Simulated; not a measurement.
# GaSb: electronic free energy of the static lattice less the lowest against volume, fitted and tested on a withheld row

The database entry behind the starting cell differs from later determinations by our own check (about 0.4 % long), so it need not match the best structure at ambient conditions.

System: GaSb, 1 Ga and 1 Sb in the cell, space group F-43m. From the study “GaSb: band edges against volume”.

Method: DFT r2SCAN, spin-orbit coupling, plane waves, PAW; PAW set soft_1. Settings shared by all rows: cutoff 500 eV, 8×8×8 k-mesh, Gaussian occupations, smearing width 0.01 eV, PAW set soft 1. A parabola through the 4 volumes nearest rest with the conduction minimum at Γ gives dE_g/dlnV = -7.50 eV at V/V0 = 1, and the pressures give a bulk modulus of 53 GPa there, so the gap moves by 141 meV/GPa. Semilocal functionals usually give gaps that are too small, and light masses that are too light along with them.

Each row is one run; the cell is scaled evenly and the fractional positions agree within 0.0002.

The table, with one value held back (times on 4 threads of AMD EPYC (Zen 3), shared host):

```tsv
volume (Å³/atom)	electronic free energy of the static lattice less the lowest (meV/atom)	time
25.375	?	65 s
26.24	46.28	73 s
27.105	19.34	70 s
27.682	8.25	55 s
28.259	1.98	62 s
28.835	0.00	79 s
29.412	1.83	62 s
```

Choose a law, fit it, and give the withheld electronic free energy of the static lattice less the lowest (volume = 25.375 Å³/atom).

**Law.** Energy against volume follows the Birch–Murnaghan form, which is a polynomial in the Eulerian strain: third order, a cubic in t = (V/27.682)^(−2/3) − 1. In symbols, E = c0 + c1 t + c2 t² + c3 t³, with electronic free energy of the static lattice less the lowest in meV/atom.

**Fit.** Least squares on 6 rows gives c0 = 8.2529, c1 = 617.861, c2 = 11674.3 and c3 = 4251.44.

```tsv
volume (Å³/atom)	t	computed	fit	computed − fit
26.24	0.036309	46.28	46.280	0.000
27.105	0.014142	19.34	19.337	0.003
27.682	0	8.25	8.253	-0.003
28.259	-0.013659	1.98	1.981	-0.001
28.835	-0.026838	0.00	-0.003	0.003
29.412	-0.039608	1.83	1.831	-0.001
```

The slope vanishes at t = -0.02686, so the minimum lies at V = 27.682 × (1 + t)^(−3/2) = 28.84 Å³/atom. There B = V d²E/dV² = (4/9)(1 + t)² (d²E/dt²) / V = 53 GPa.

**Prediction.** At volume = 25.375 Å³/atom, t = 0.059728, so the law predicts 87.709 meV/atom. The computed value is 87.64 meV/atom, 0.069 below the prediction. The row lies beyond the fitted rows, so this is an extrapolation. The miss is 34 times the rms residual of the fit, 0.002.

[Launcher and loader lines and one remark on files are left out of these logs.]

[Logs are printed without paths, hosts, clocks, repeated set-up lines and the standing remarks that a program may print on its own settings, such as how far it seeks lower states.]

[Hosts, paths, dates, database ids (printed as entryN), source tags and the programs' standing remarks are cut or masked in the printed files.]
